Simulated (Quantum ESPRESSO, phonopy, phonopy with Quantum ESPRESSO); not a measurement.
# CaF2 (Fm-3m): phonons against volume, part 8 of 8

Aim: how the vibrations of CaF2 shift with volume, and the expansion that follows.

Experimental results on record:
- heat capacity C_P per formula unit 68.7 J/mol/K near room temperature (given in “High-Throughput Prediction of Finite-Temperature Properties using the Quasi-Harmonic Approximation”, 2016, arXiv:1603.06924)

Quantum ESPRESSO 7.5; DFT PBE+D3(BJ), scalar-relativistic, plane waves, GBRV ultrasoft pseudopotentials.

So far. Step 25 (Ground state at this cell, V/V0 0.97): The run ends at a pressure of 2.68 GPa. Step 27 (Zone-centre response): The Born charges sum to zero within 0.0015 e; the rest is removed before use. Acoustic frequencies in this log differ from zero by the error of the sum rule, which ph.x does not impose.

### Step 28. A displaced supercell

One atom (for the harmonic constants) or a pair of atoms (for the cubic ones) is moved by a few hundredths of an ångström; the forces on all atoms give a column of force constants. The threshold is tight because the forces are small.

System of this step: CaF2. The structure is orthorhombic, space group Imm2 (No. 44). The conventional cell has a = 7.654 Å, b = 10.825 Å, c = 7.654 Å, α = 90.00°, β = 90.00°, γ = 90.00°. Nearest to Ca lie 8 F at 2.33 to 2.36 Å. Nearest to Ca lie 8 F at 2.34 Å. Ca has 8 F at 2.34 Å nearest. Nearest to F lie 4 Ca at 2.33 to 2.34 Å. Farther neighbours and most contacts between anions are not listed.

Input file disp-00001.in:

```
&control
   calculation = 'scf'
   prefix = 'x'
   outdir = './tmp'
   pseudo_dir = './pseudo'
   tprnfor = .true.
   disk_io = 'none'
/
&system
   ibrav = 0
   nat = 24
   ntyp = 2
   ecutwfc = 45.0
   ecutrho = 270.0
   occupations = 'fixed'
   nbnd = 98
   vdw_corr = 'grimme-d3'
   dftd3_version = 4
   dftd3_threebody = .false.
/
&electrons
   conv_thr = 1.0d-11
   mixing_beta = 0.7
   electron_maxstep = 100
/
ATOMIC_SPECIES
 Ca     40.0780  Ca.upf
 F      18.9984  F.upf
CELL_PARAMETERS angstrom
     0.000000000    5.412273437    5.412273437
     5.412273437    0.000000000    5.412273437
     5.412273437    5.412273437    0.000000000
ATOMIC_POSITIONS crystal
 Ca     0.002612975   0.000000000   0.000000000
 Ca     0.500000000   0.000000000   0.000000000
 Ca     0.000000000   0.500000000   0.000000000
 Ca     0.500000000   0.500000000   0.000000000
 Ca     0.000000000   0.000000000   0.500000000
 Ca     0.500000000   0.000000000   0.500000000
 Ca     0.000000000   0.500000000   0.500000000
 Ca     0.500000000   0.500000000   0.500000000
 F      0.125000000   0.125000000   0.125000000
 F      0.625000000   0.125000000   0.125000000
 F      0.125000000   0.625000000   0.125000000
 F      0.625000000   0.625000000   0.125000000
 F      0.125000000   0.125000000   0.625000000
 F      0.625000000   0.125000000   0.625000000
 F      0.125000000   0.625000000   0.625000000
 F      0.625000000   0.625000000   0.625000000
 F      0.375000000   0.375000000   0.375000000
 F      0.875000000   0.375000000   0.375000000
 F      0.375000000   0.875000000   0.375000000
 F      0.875000000   0.875000000   0.375000000
 F      0.375000000   0.375000000   0.875000000
 F      0.875000000   0.375000000   0.875000000
 F      0.375000000   0.875000000   0.875000000
 F      0.875000000   0.875000000   0.875000000
K_POINTS automatic
 3 3 3 0 0 0
```

On the command line:

```
OMP_NUM_THREADS=1 mpirun -n 4 pw.x -nk 4 -in disp-00001.in > disp-00001.out
```

The log of the run:

```text
[banner, memory and clock lines left out]
Program PWSCF v.7.5

     Message from routine setup:
     using ibrav=0 with symmetry is DISCOURAGED, use correct ibrav instead

     G-vector sticks info

     bravais-lattice index     =            0
     lattice parameter (alat)  =      14.4642  a.u.
     unit-cell volume          =    2139.7636 (a.u.)^3
     number of atoms/cell      =           24
     number of atomic types    =            2
     number of electrons       =       192.00
[...]
atom    1 type  1   force =     0.00000000   -0.00461748   -0.00461748
     atom    2 type  1   force =     0.00000000    0.00160136    0.00160136
     atom    3 type  1   force =     0.00086870   -0.00056610    0.00073246
[...]
atom   23 type  2   force =    -0.00027327    0.00059428    0.00059428
     atom   24 type  2   force =     0.00019271    0.00051188    0.00051188

     Total force =     0.007627     Total SCF correction =     0.000000
     Message from routine punch:
     Nothing written, as per user request (disk_io='none')
[key lines of the parts left out:]
!    total energy              =   -1381.94438362 Ry
convergence has been achieved in  16 iterations
```

Run time: 93 s. Hardware: 4 MPI ranks of Arm Neoverse V2, shared host; 6.2 min of CPU time.

### Step 29. Lattice dynamics at this volume, V/V0 0.97

This step: DFT PBE+D3(BJ), scalar-relativistic, plane waves, GBRV ultrasoft pseudopotentials (phonopy with Quantum ESPRESSO 4.10.0 / 7.5).

Wall time 1.9 min (8 threads).

No mode is imaginary beyond numerical noise along the path. The highest zone-centre mode (no LO–TO term) moved by +4.8 % for a volume change of -3.0 %.

The time given is that of the 2 pw.x runs on displaced cells behind this step.

### Step 30. Self-consistent run, V/V0 1.05

A tight ground state at this cell gives the energy of this member; its pressure is the stress at this cutoff, which can carry an offset from the finite basis.

This step: DFT PBE+D3(BJ), scalar-relativistic, plane waves, GBRV ultrasoft pseudopotentials (Quantum ESPRESSO 7.5).

System of this step: CaF2. The structure is cubic, space group Fm-3m (No. 225). Conventional cell: a = 5.557 Å, b = 5.557 Å, c = 5.557 Å, α = 90.00°, β = 90.00°, γ = 90.00°. Nearest to Ca lie 8 F at 2.41 Å. F has 4 Ca at 2.41 Å nearest. Farther neighbours and most contacts between anions are not listed.

Input file scf.in:

```
&control
   calculation = 'scf'
   prefix = 'x'
   outdir = './tmp'
   pseudo_dir = './pseudo'
   tprnfor = .true.
   tstress = .true.
/
&system
   ibrav = 0
   nat = 3
   ntyp = 2
   ecutwfc = 45.0
   ecutrho = 270.0
   occupations = 'fixed'
   nbnd = 14
   vdw_corr = 'grimme-d3'
   dftd3_version = 4
   dftd3_threebody = .false.
/
&electrons
   conv_thr = 1.0d-12
   mixing_beta = 0.7
   electron_maxstep = 100
/
ATOMIC_SPECIES
 Ca     40.0780  Ca.upf
 F      18.9984  F.upf
CELL_PARAMETERS angstrom
     0.000000000    2.778575844    2.778575844
     2.778575844    0.000000000    2.778575844
     2.778575844    2.778575844    0.000000000
ATOMIC_POSITIONS crystal
 Ca     0.000000000   0.000000000   0.000000000
 F      0.250000000   0.250000000   0.250000000
 F      0.750000000   0.750000000   0.750000000
K_POINTS automatic
 8 8 8 0 0 0
```

On the command line:

```
OMP_NUM_THREADS=1 mpirun -n 8 pw.x -nk 8 -in scf.in > scf.out
```

The log of the run:

```text
[banner, memory and clock lines left out]
Program PWSCF v.7.5

     Message from routine setup:
     using ibrav=0 with symmetry is DISCOURAGED, use correct ibrav instead

     G-vector sticks info

     bravais-lattice index     =            0
     lattice parameter (alat)  =       7.4257  a.u.
     unit-cell volume          =     289.5299 (a.u.)^3
     number of atoms/cell      =            3
     number of atomic types    =            2
     number of electrons       =        24.00
[...]
atom    3 type  2   force =    -0.00000000   -0.00000000   -0.00000000

     Total force =     0.000000     Total SCF correction =     0.000000

     Computing stress (Cartesian axis) and pressure

          total   stress  (Ry/bohr**3)                   (kbar)     P=      -35.88
[...]
-0.00000000  -0.00024393   0.00000000           -0.00      -35.88        0.00
   0.00000000   0.00000000  -0.00024393            0.00        0.00      -35.88

     XML data file, charge density, pseudopotentials, collected wavefunctions
[key lines of the parts left out:]
!    total energy              =    -172.74208355 Ry
convergence has been achieved in  13 iterations
```

It took 2.8 s on 8 MPI ranks.

The run ends at a pressure of -3.59 GPa.

### Step 31. Ph1.050 field d3hess

Input file d3hess.in:

```
&input
   prefix = 'x'
   outdir = './tmp'
   step = 0.001
/
```

On the command line:

```
d3hess.x -in d3hess.in > d3hess.out
```

The log of the run:

```text
[banner, memory and clock lines left out]
Program d3hess v.7.5

     ./tmp/x.save/

     IMPORTANT: XC functional enforced from input :
     Exchange-correlation= PBE
                           (   1   4   3   4   0   0   0)
     Any further DFT definition will be discarded
     Please, verify this is what you really want

     G-vector sticks info

     Check: negative core charge=   -0.000001

     Differentiation step:           0.001000000000
     DFT-D3 version:    4
     DFT-D3 threebody: F
     Using a general (and memory consuming) algorithm for any q

[...]
|H(unit cell)| =   1.1352293553082465E-007
     Displacement step:    3   3  -1

 |G(force)| =   6.3409068541607078E-003  supercell gradient
 |G(force)| =   5.5115116977017040E-008  supercell gradient for atoms in the unit cell
 |G(force)| =   5.5115116977017040E-008  unit cell gradient
     Displacement step:    3   3   1

 |G(force)| =   6.3409234390293511E-003  supercell gradient
 |G(force)| =   6.1712353628514329E-008  supercell gradient for atoms in the unit cell
 |G(force)| =   6.1712353628514329E-008  unit cell gradient
 |H(unit cell)| =   1.1352293552948078E-007

     Writing Hessian on file: ./tmp/x.hess

Note: The following floating-point exceptions are signalling: IEEE_UNDERFLOW_FLAG
```

The job ended after 2.1 s (1 thread).

### Step 32. The ladder

### Step 33. Zone-centre response

In a polar crystal the Born charges and ε∞ give the long-range dipole term that a finite supercell misses. They are those of this k-mesh and were not tested on a denser one; where the gap is small they converge slowly, and the LO modes with them.

Input file ph.in:

```
phonons
&inputph
   prefix = 'x'
   outdir = './tmp'
   fildyn = 'x.dyn'
   tr2_ph = 1.0d-18
   epsil = .true.
/
0.000000000 0.000000000 0.000000000
```

scf.in is that of step 30.

On the command line:

```
OMP_NUM_THREADS=1 mpirun -n 8 ph.x -nk 8 -in ph.in > ph.out
```

The log of the run:

```text
[banner, memory and clock lines left out]
Program PHONON v.7.5

     ./tmp/x.save/

     IMPORTANT: XC functional enforced from input :
     Exchange-correlation= PBE
                           (   1   4   3   4   0   0   0)
     Any further DFT definition will be discarded
     Please, verify this is what you really want

     G-vector sticks info

     Check: negative core charge=   -0.000001
     Reading collected, re-writing distributed wavefunctions in ./tmp/

     Number and degeneracy of irreps per q-point
       N         xq(1)         xq(2)         xq(3)   N irreps
[...]
freq (    1) =       0.284494 [THz] =       9.489698 [cm-1]
     freq (    2) =       0.284494 [THz] =       9.489698 [cm-1]
     freq (    3) =       0.284494 [THz] =       9.489698 [cm-1]
[...]
freq (    8) =       8.811933 [THz] =     293.934440 [cm-1]
     freq (    9) =       8.811933 [THz] =     293.934440 [cm-1]
 **************************************************************************

     Mode symmetry, O_h (m-3m)  point group:

     freq (   1-   3) =          9.5  [cm-1]   --> T_1u G_15  G_4- I
     freq (   4-   6) =        211.7  [cm-1]   --> T_1u G_15  G_4- I
     freq (   7-   9) =        293.9  [cm-1]   --> T_2g G_25' G_5+ R
```

Wall time 39 s (8 MPI ranks); 5.2 min of CPU time.

ε∞:

```
2.24 0.00 0.00
0.00 2.24 0.00
0.00 0.00 2.24
```

The Born charges sum to zero within 0.0015 e; the rest is removed before use. Acoustic frequencies in this log differ from zero by the error of the sum rule, which ph.x does not impose.

### Step 34. Forces on a displaced cell

One atom (for the harmonic constants) or a pair of atoms (for the cubic ones) is moved by a few hundredths of an ångström; the forces on all atoms give a column of force constants. The threshold is tight because the forces are small.

System of this step: CaF2. The structure is orthorhombic, space group Imm2 (No. 44). Conventional cell: a = 7.859 Å, b = 11.114 Å, c = 7.859 Å, α = 90.00°, β = 90.00°, γ = 90.00°. Nearest to Ca lie 8 F at 2.39 to 2.42 Å. Ca has 8 F at 2.41 Å nearest. Nearest to Ca lie 8 F at 2.41 Å. Nearest to F lie 4 Ca at 2.39 to 2.41 Å. Farther neighbours and most contacts between anions are not listed.

Changes to disp-00001.in since step 28:

```diff
@@ -29,7 +29,7 @@
 CELL_PARAMETERS angstrom
-     0.000000000    5.412273437    5.412273437
-     5.412273437    0.000000000    5.412273437
-     5.412273437    5.412273437    0.000000000
+     0.000000000    5.557151687    5.557151687
+     5.557151687    0.000000000    5.557151687
+     5.557151687    5.557151687    0.000000000
 ATOMIC_POSITIONS crystal
- Ca     0.002612975   0.000000000   0.000000000
+ Ca     0.002544853   0.000000000   0.000000000
  Ca     0.500000000   0.000000000   0.000000000
```

On the command line:

```
OMP_NUM_THREADS=1 mpirun -n 4 pw.x -nk 4 -in disp-00001.in > disp-00001.out
```

The log of the run:

```text
[banner, memory and clock lines left out]
Program PWSCF v.7.5

     Message from routine setup:
     using ibrav=0 with symmetry is DISCOURAGED, use correct ibrav instead

     G-vector sticks info

     bravais-lattice index     =            0
     lattice parameter (alat)  =      14.8514  a.u.
     unit-cell volume          =    2316.2389 (a.u.)^3
     number of atoms/cell      =           24
     number of atomic types    =            2
     number of electrons       =       192.00
[...]
atom    1 type  1   force =    -0.00000000   -0.00346648   -0.00346648
     atom    2 type  1   force =     0.00000000    0.00147291    0.00147291
     atom    3 type  1   force =     0.00079705   -0.00053084    0.00067569
[...]
atom   23 type  2   force =     0.00003464    0.00031046    0.00031046
     atom   24 type  2   force =    -0.00009436    0.00024414    0.00024414

     Total force =     0.005988     Total SCF correction =     0.000000
     Message from routine punch:
     Nothing written, as per user request (disk_io='none')
[key lines of the parts left out:]
!    total energy              =   -1381.93657951 Ry
convergence has been achieved in  16 iterations
```

The job ended after 98 s (4 MPI ranks).

### Step 35. Lattice dynamics at this volume, V/V0 1.05

This step: DFT PBE+D3(BJ), scalar-relativistic, plane waves, GBRV ultrasoft pseudopotentials (phonopy with Quantum ESPRESSO 4.10.0 / 7.5).

It took 2.3 min on 8 threads.

Phonopy, LO-TO term from ph.x's tensors. Phonon branches along the path, in cm⁻¹:

```csv
point,branch 1,branch 2,branch 3,branch 4,branch 5,branch 6,branch 7,branch 8,branch 9
Γ,0,0,0,212,212,294,294,294,437
halfway,94,94,190,193,193,222,300,300,413
X,97,146,146,169,169,298,302,302,366
halfway,102,153,157,168,182,288,299,303,361
U,116,163,172,184,209,264,289,308,349
jump to K,116,163,172,184,209,264,289,308,349
halfway,106,121,172,197,236,254,265,306,390
Γ,0,0,0,212,212,294,294,294,437
halfway,97,97,144,218,218,278,278,288,402
L,134,134,214,240,240,248,248,309,333
halfway,149,167,168,201,232,252,261,328,330
W,120,135,175,235,235,244,244,331,337
halfway,107,142,172,181,190,280,287,312,357
X,97,146,146,169,169,298,302,302,366
```

The phonon branches as a text plot (rows in cm⁻¹):

```
    428 |*****                     ********
    409 |     ****               **        **
    391 |         *             *            **
    373 |          ****       **               *                *
    355 |              ****                                 ****
    337 |                  ***                  ************
    318 |                  *****                  ****     ***
    300 |******************     ***********    ***            ***
    282 | ***      **  ** **     ****    ******              **
    264 |         *      ** **  ***          ***    ****   **
    246 |    *             *  ***               ****  ******
    227 |     ****         ********          **** **********
    209 |*****           *****   ************   ********    *
    191 |     ****     ** **  ***              *    **       *
    173 |         *********     *            **       * *********
    155 |    *    *  **** ****                      *****      **
    136 |         ***       **** **         *   ******  *********
    118 |       ** **    ***  ***          * ***         ****
    100 |  ** **     ****       *****       *                ****
     82 |    *                   **      ***
     64 |                          **
     45 | ***                      ***  ***
     27 | *                          *  *
      9 |*                            **
         Γ           X  U|K            Γ         L        W     X
```

No mode is imaginary beyond numerical noise along the path. The highest zone-centre mode (no LO–TO term) moved by -7.4 % for a volume change of +5.0 %.

The time given is that of the 2 pw.x runs on displaced cells behind this step.

### Step 36. How the modes move with volume

This step: DFT PBE+D3(BJ), scalar-relativistic, plane waves, GBRV ultrasoft pseudopotentials (phonopy 4.10.0).

Numbers from this step:

```
share of modes with a negative Grüneisen parameter : 0
```

Mean Grüneisen, by row:

```csv
T (K),heat-capacity-weighted mean,root mean square
50,1.754,1.914
100,1.838,1.953
200,1.805,1.905
300,1.79,1.888
500,1.78,1.877
800,1.777,1.873
```

The mean mode Grueneisen parameter by wavenumber:

```csv
wavenumber (cm⁻¹),mean mode Grueneisen parameter
8,-
23,1.21
38,1.85
54,1.19
69,1.3
84,1.45
99,1.19
115,1.23
130,1.63
145,1.79
161,2.04
176,1.87
191,2.02
206,2.1
222,2.12
237,2.13
252,2.12
268,1.96
283,1.83
298,1.75
314,1.63
329,1.51
344,1.25
359,1.22
375,1.15
390,1.11
405,1.1
421,1.09
436,1.08
451,1.08
```

Volume series, by row:

```csv
V/V0,V (Å³/atom),pressure (GPa),E - E0 (meV/atom),gap (eV),zero-point energy (meV/atom),lowest on the path (cm⁻¹),highest at Gamma without the LO-TO term (cm⁻¹)
0.97,13.21,2.676,3.402,7.456,48.7,0,332.6
0.985,13.42,1.284,0.848,7.363,47.46,0,324.9
1,13.62,0.001,0,7.272,46.25,0,317.4
1.015,13.82,-1.18,0.725,7.184,45.07,0,310.1
1.03,14.03,-2.269,2.898,7.099,43.92,0,303.1
1.05,14.3,-3.588,7.846,6.988,42.41,0,294
```

Table of optical frequency at Gamma without the LO-TO term by V/V0:

```csv
V/V0,mode 4 (cm⁻¹),mode 7 (cm⁻¹)
0.9700,264,333
0.9850,254,325
1.0000,244,317
1.0150,234,310
1.0300,225,303
1.0500,212,294
```

Grüneisen at points, by row:

```csv
point,branch,frequency (cm⁻¹),mode Grüneisen parameter
Γ,4,244.1,2.71
Γ,6,317.4,1.55
Γ,9,460.2,1.08
X,1,125.6,4.5
X,2,170.8,3.01
X,4,183.6,1.41
X,6,314.7,1.16
X,7,328,1.73
X,9,387.6,1.19
U,1,142.3,3.73
U,2,176.1,1.27
U,3,195.8,2.49
U,4,206.4,2.14
U,5,230.6,1.76
U,6,281.3,1.39
U,7,315.8,1.88
U,8,327.3,1.36
U,9,370.7,1.25
K,1,142.3,3.73
K,2,176.1,1.27
K,3,195.8,2.49
K,4,206.4,2.14
K,5,230.6,1.76
K,6,281.3,1.39
K,7,315.8,1.88
K,8,327.3,1.36
K,9,370.7,1.25
L,1,139.5,0.68
L,3,247.5,2.76
L,4,270.5,1.77
L,6,271.4,2.44
L,8,329.1,1.28
L,9,342.5,0.55
W,1,147.2,3.68
W,2,160.1,3.14
W,3,195.1,1.85
W,4,247.9,0.69
W,6,270.1,2.41
W,8,354,1.43
W,9,358.7,1.27
```

### Step 37. Quasi-harmonic fit by phonopy

Numbers from this step:

* volume expansion coefficient at 300 K: 69.65 1e-6/K
* isothermal bulk modulus at 300 K: 71.64 GPa
* C_P at 300 K: 23.09 J/mol-atom/K
* Grüneisen parameter at 300 K: 1.889

Table of energy (each curve on its own zero) by volume; values in meV/atom:

```csv
volume (Å³/atom),static,F at 0 K,F at 300 K,F at 900 K
13.212,3.4,6.47,9.32,19.5
13.416,0.85,2.67,4.46,10.7
13.620,0,0.62,1.32,3.65
13.825,0.72,0.16,-0.28,-1.95
14.029,2.9,1.18,-0.43,-6.17
14.301,7.85,4.62,1.33,-10.0
```

Phonopy-qha, vinet fit of F(V) at each temperature; no electronic free energy. Qha vinet, by row:

```csv
T (K),fitted volume (Å³/atom),alpha_V (1e-6/K),B_T (GPa),C_P (J/mol-atom/K),Grueneisen
75,13.79,19.46,78.72,6.575,1.906
100,13.8,30.76,78.19,10.55,1.887
125,13.81,40.15,77.54,13.83,1.881
150,13.83,47.47,76.81,16.35,1.877
175,13.84,53.16,76.03,18.27,1.875
200,13.86,57.67,75.21,19.73,1.875
225,13.88,61.36,74.36,20.86,1.877
250,13.9,64.47,73.48,21.76,1.879
275,13.93,67.2,72.57,22.48,1.884
300,13.95,69.65,71.64,23.09,1.889
325,13.98,71.93,70.69,23.6,1.895
350,14,74.09,69.71,24.04,1.902
375,14.03,76.18,68.71,24.43,1.91
400,14.05,78.25,67.69,24.79,1.918
425,14.08,80.31,66.64,25.11,1.927
450,14.11,82.4,65.57,25.41,1.937
475,14.14,84.53,64.48,25.7,1.947
```

The volume expansion coefficient, phonopy-qha, Vinet by temperature:

```csv
temperature (K),"volume expansion coefficient, phonopy-qha, Vinet (1e-6/K)"
75,19.5
100,30.8
125,40.1
150,47.5
175,53.2
200,57.7
225,61.4
250,64.5
275,67.2
300,69.7
325,71.9
350,74.1
375,76.2
400,78.2
425,80.3
450,82.4
475,84.5
```

The fit gives a volume expansion of 69.7 × 10⁻⁶/K at 300 K.

### Step 38. Results

* volume expansion coefficient at 300 K: 69.65 1e-6/K
* isothermal bulk modulus at 300 K: 71.64 GPa
* C_P at 300 K: 23.09 J/mol-atom/K
* Grüneisen parameter at 300 K: 1.889
* mean mode Grüneisen parameter at 300 K: 1.79

What this shows: Near room temperature CaF2 expands by 69.7 × 10⁻⁶/K in volume by PBE+D3(BJ), with C_P = 23.1 J/(mol K) per mole of atoms and B_T = 71.6 GPa. The q-mesh is coarse, and the expansion can converge slowly with it. The table stops at 475 K because beyond it the fitted volume comes within 1 % of the largest computed cell, where the fit loses its support. C_P at room temperature is 93 % of the classical 3R an atom. A measured heat capacity per formula unit near room temperature is 68.7 J/mol/K (arXiv:1603.06924); the calculated 69.3 J/mol/K differs by +1 %. The heat-capacity-weighted Grüneisen parameter goes from 1.75 at 50 K to 1.78 at 800 K. Weighting γ by the density of states and each mode's heat capacity at 300 K, modes below 150 cm⁻¹ give about 11 % of the sum of γC that drives the expansion, those up to 310 cm⁻¹ 71 % and the rest 17 %. Among the labelled points γ is largest for branch 1 at X (126 cm⁻¹, 4.5) and smallest for branch 9 at L (342 cm⁻¹, 0.55). The supercell is small: only its own wavevectors are exact, and branches between them are interpolated and can be misplaced.

[Logs are printed without paths, hosts, clocks, repeated set-up lines and the standing remarks that a program may print on its own settings, such as how far it seeks lower states.]

[Hosts, paths, dates, database ids (printed as entryN), source tags and the programs' standing remarks are cut or masked in the printed files.]

[A step with changed settings may run another functional than the one named; its input shows which.]

[Of the runs on displaced cells, only some may be shown.]
